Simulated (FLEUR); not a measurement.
# GdS: exchange couplings by hand from total energies

Aim: get Heisenberg couplings of GdS from the energies of collinear orders, with pencil and paper, and test them on an order left out of the fit.

Program: FLEUR MaX-R8.1. Level of theory: PBEsol with U = 6.7 eV, J = 0.7 eV on Gd f; all-electron FLAPW, Dirac cores, scalar-relativistic bands. Results are calculated unless marked as measured.

## (1) The structure

It takes space group Fm-3m (No. 225, cubic). The conventional cell has a = 5.591 Å, b = 5.591 Å, c = 5.591 Å, α = 90.00°, β = 90.00°, γ = 90.00°. Nearest to Gd lie 6 S at 2.80 Å. Nearest to S lie 6 Gd at 2.80 Å. Farther neighbours and most contacts between anions are not listed.

The cell comes from a database of computed structures and need not be the stable phase.

## (2) The parallel order

All energies count from this run. The U counters the self-interaction that shrinks the moments of a localised shell.

The file n_mmp_mat seeds the f occupations with whole cubic orbitals by Hund's first rule, so that the U acts from the first pass. inpgen writes inp.xml from crystal.txt; cutoffs, mixing, functional, smearing and local orbitals are then set in the file. The k list default-1 (kpts.xml, not shown) is a Γ-centred 6×6×6 mesh; where the ranks do not divide the number of points, some are split in two of half the weight.

inp.xml

```
<?xml version="1.0" encoding="UTF-8" standalone="no"?>
<fleurInput fleurInputVersion="0.39">
   <comment>
      GdS
   </comment>
   <calculationSetup>
      <cutoffs Kmax="3.69" Gmax="11.1" GmaxXC="11.1" numbands="0"/>
      <scfLoop itmax="130" minDistance="0.0001" maxIterBroyd="15" imix="Anderson" alpha="0.05" precondParam="0.0" spinf="2.0" sdNocoIR="T"/>
      <coreElectrons ctail="T" frcor="F" kcrel="0" coretail_lmax="0"/>
      <xcFunctional name="PBEs" relativisticCorrections="F"/>
      <magnetism jspins="2"/>
      <soc l_soc="F" theta="0.0" phi="0.0" spav="F"/>
      <expertModes spex="0" secvar="F"/>
      <geometryOptimization l_f="F" forcealpha="1.0" forcemix="BFGS" epsdisp="0.00001" epsforce="0.00001"/>
      <ldaU l_linMix="F" mixParam="0.05" spinf="1.0"/>
   </calculationSetup>
   <cell>
      <bzIntegration valenceElectrons="24.0" mode="hist" fermiSmearingEnergy="0.00293995">
         <kPointListSelection listName="default-1"/>
         <xi:include xmlns:xi="http://www.w3.org/2001/XInclude" href="kpts.xml"> </xi:include>
      </bzIntegration>
      <xi:include xmlns:xi="http://www.w3.org/2001/XInclude" href="sym.xml"> </xi:include>
      <bulkLattice scale="1.0">
         <bravaisMatrix>
            <row-1>    0.0000000000000000     5.2829153233779733     5.2829153233779733</row-1>
            <row-2>    5.2829153233779733     0.0000000000000000     5.2829153233779733</row-2>
            <row-3>    5.2829153233779733     5.2829153233779733     0.0000000000000000</row-3>
         </bravaisMatrix>
      </bulkLattice>
   </cell>
   <atomSpecies>
      <species name="Gadolinium7.000" element="Gd" atomicNumber="64">
         <mtSphere radius="2.8" gridPoints="925" logIncrement="0.014"/>
         <atomicCutoffs lmax="10" lnonsphr="8"/>
         <electronConfig flipSpins="F">
            <coreConfig>(1s1/2) (2s1/2) (2p1/2) (2p3/2) (3s1/2) (3p1/2) (3p3/2) (4s1/2) (3d3/2) (3d5/2) (4p1/2) (4p3/2) (4d3/2) (4d5/2)</coreConfig>
            <valenceConfig>(5s1/2) (5p1/2) (5p3/2) (6s1/2) (4f5/2) (4f7/2) (5d3/2) (5d5/2)</valenceConfig>
            <stateOccupation state="(4f5/2)" spinUp="2.5" spinDown="0.5"/>
            <stateOccupation state="(4f7/2)" spinUp="4.0" spinDown="0.0"/>
            <stateOccupation state="(5d3/2)" spinUp="0.4" spinDown="0.0"/>
            <stateOccupation state="(5d5/2)" spinUp="0.6" spinDown="0.0"/>
         </electronConfig>
         <energyParameters s="6" p="6" d="5" f="4"/>
         <ldaU l="3" U="6.7" J="0.7" l_amf="F"/>
         <lo type="SCLO" l="0" n="5" eDeriv="0"/>
         <lo type="SCLO" l="1" n="5" eDeriv="0"/>
      </species>
      <species name="Sulfur (S)" element="S" atomicNumber="16">
         <mtSphere radius="2.03" gridPoints="671" logIncrement="0.017"/>
         <atomicCutoffs lmax="8" lnonsphr="6"/>
         <electronConfig flipSpins="F">
            <coreConfig>(1s1/2) (2s1/2) (2p1/2) (2p3/2)</coreConfig>
            <valenceConfig>(3s1/2) (3p1/2) (3p3/2)</valenceConfig>
            <stateOccupation state="(3p1/2)" spinUp="0.666667" spinDown="0.666667"/>
            <stateOccupation state="(3p3/2)" spinUp="1.333333" spinDown="1.333333"/>
         </electronConfig>
         <energyParameters s="3" p="3" d="3" f="4"/>
      </species>
   </atomSpecies>
   <atomGroups>
      <atomGroup species="Gadolinium7.000">
         <relPos label="                   1">.0000000000 .0000000000 .0000000000</relPos>
         <force calculate="T" relaxXYZ="TTT"/>
      </atomGroup>
      <atomGroup species="Sulfur (S)">
         <relPos label="                   2">1.000/2.000 1.000/2.000 1.000/2.000</relPos>
         <force calculate="T" relaxXYZ="TTT"/>
      </atomGroup>
   </atomGroups>
   <output dos="F" band="F" slice="F">
      <bandDOS minEnergy="-.5*Htr" maxEnergy="0.5*Htr" sigma="0.015" storeEVData="T"/>
      <plotting iplot="0" polar="F">
         <plot TwoD="T" vec1="  1.0  0.0  0.0" vec2="  0.0  1.0  0.0" vec3="  0.0  0.0  1.0" zero="  0.0  0.0  0.0" file="plot"/>
      </plotting>
      <moessbauerParams electricFieldGradient="F" isomerShift="F" coreHyperfine="F" valenceHyperfine="F"/>
   </output>
</fleurInput>
```

crystal.txt

```
GdS
&input film=F cartesian=F /
0.00000000000  2.79559839630  2.79559839630
2.79559839630  0.00000000000  2.79559839630
2.79559839630  2.79559839630  0.00000000000
1.8897261246
1.0 1.0 1.0

2
64 0.00000000000  0.00000000000  0.00000000000 : 7.000
16 0.50000000000  0.50000000000  0.50000000000

&kpt div1=6 div2=6 div3=6 gamma=T /
```

Started as:

```
$ OMP_NUM_THREADS=1 inpgen -f crystal.txt > inpgen.log  # inp.xml is then edited as shown
$ OMP_NUM_THREADS=1 mpirun -n 4 fleur_MPI > fleur.log
```

What it wrote:

```text
Welcome to FLEUR        (www.flapw.de)
      MaX-Release 8.1          (www.max-centre.eu)

 ========== k-point set info ==========
 Selected k-point list: default-1
 k-point list type: mesh
 6 x 6 x 6
 Number of k points: 16

 [... set-up left out ...]
 Iteration:     1   Distance:      23.45319338 me/bohr^3
 Iteration:     2   Distance:      22.41992428 me/bohr^3
 Iteration:     3   Distance:       7.01738053 me/bohr^3
 Iteration:     4   Distance:       3.19201191 me/bohr^3
 Iteration:     5   Distance:       1.29360005 me/bohr^3
[...]
[... left out ...]
            <freeEnergy value="-11675.4358373564"/>
            <extrapolationTo0K value="-11675.4356138815"/>
         </totalEnergy>
         [... left out ...]
         <ldaUDensityMatrixConvergence>
            <distance spin="1" distance="0.000000"/>
            <distance spin="2" distance="0.000001"/>
         </ldaUDensityMatrixConvergence>
         <densityConvergence units="me/bohr^3">
            <chargeDensity spin="1" distance="0.0000113186"/>
            <chargeDensity spin="2" distance="0.0000200212"/>
            <overallChargeDensity distance="0.0000214985"/>
            <spinDensity distance="0.0000244076"/>
         </densityConvergence>
      </iteration>
```

Elapsed: 9.7 s, on 4 MPI ranks of Intel Xeon Platinum 8488C (Sapphire Rapids), shared host; peak memory 0.24 GiB; 38 s of CPU time.

Spin moment in the muffin-tin sphere by atom:

```
atom  spin moment in the muffin-tin sphere (μB)
 Gd1                                       7.06
  S2                                      -0.04
```

Read from the output:

| Item | Value |
| --- | --- |
| free energy | -317704.7942 eV |
| program's band gap on this mesh (in a metal only a level spacing) | 0 eV |
| magnetization | 7.086 μB |
| final state | ferromagnetic |

After 15 cycles the largest moment stands at 7.06 μB.

## (3) The orders used for the fit

The other orders were run with the same settings, on meshes that hold the same points. Free energies are divided by the number of Gd atoms; q is in fractions of the reciprocal vectors of the first run's cell.

```
            order  atoms   mesh  free energy (eV)     eV per Gd  largest moment (μB)
              F +      2  6×6×6      -317704.7942  -317704.7942                 7.06
AF q=(0,0,1/2) +-      4  6×6×3      -635409.6390  -317704.8195                 7.15
```

## (4) Counting neighbours

With E = −Σ J e_i·e_j over ordered pairs of unit vectors, turning a neighbour from parallel to opposed costs 2J a Gd atom. So an order lies 2 Σ n J over the parallel one, n being the opposed neighbours in each shell.

```
shell  distance (Å)  neighbours  opposed in AF q=(0,0,1/2) +-  opposed in AF q=(0,1/2,1/2) +-
   J1          3.95          12                             6                               8
   J2          5.59           6                             6                               0
```

Only J1 is kept.

## (5) Solving

```
2 × 6 × J1 = -25.3 meV    (AF q=(0,0,1/2) +-)
J1 = -2.11 meV
```

## (6) The test

The couplings now give the orders that were left out:

```
2 × 8 × (-2.11) = -33.8 meV    (AF q=(0,1/2,1/2) +-)
```

The runs themselves:

```
              order  atoms   mesh  free energy (eV)     eV per Gd  largest moment (μB)  over the parallel order (meV)  foretold (meV)
AF q=(0,1/2,1/2) +-      4  6×3×6      -635409.6059  -317704.8030                 7.10                           -8.8           -33.8
```

## (7) One more shell

One try is to add the next shell, though changing moments can also cause the miss. Both differences then fix both couplings, and no order is left for a test.

```
2 × 6 × J1 + 2 × 6 × J2 = -25.3 meV    (AF q=(0,0,1/2) +-)
2 × 8 × J1 = -8.8 meV    (AF q=(0,1/2,1/2) +-)
J1 = -0.55 meV
J2 = -1.56 meV
```

## (8) Outcome

```json
{
 "effective coupling of the reversed pairs, counted on J1 (Gd–Gd at 3.95 Å)": "-2.11 meV",
 "largest miss on the orders left out": "25 meV",
 "J1 with two shells": "-0.55 meV",
 "J2 with two shells": "-1.56 meV"
}
```

What this shows: The model misses the order left out by 25 meV, 99 % of the largest distance from the parallel order, so it fails: these couplings alone don't describe the crystal. With the next shell added the couplings are J1 = -0.55 and J2 = -1.56 meV, untested. The largest moments of the orders differ by 1.2 % of the greatest. One difference fixes one number: it sums all reversed shells and need not be the coupling of the nearest one, even in sign. The f shell is half filled, so the spin-only picture is fair.

[Logs and program files are shortened in this print: banners, set-up blocks, solver, clock and traceback lines can be left out without a mark of their own.]

[Logs are printed without paths, hosts, clocks, repeated set-up lines and the standing remarks that a program may print on its own settings, such as how far it seeks lower states.]

[Hosts, paths, dates, database ids (printed as entryN), source tags and the programs' standing remarks are cut or masked in the printed files.]

[Where a cell is said to come from a database of computed structures, the database is the Materials Project.]
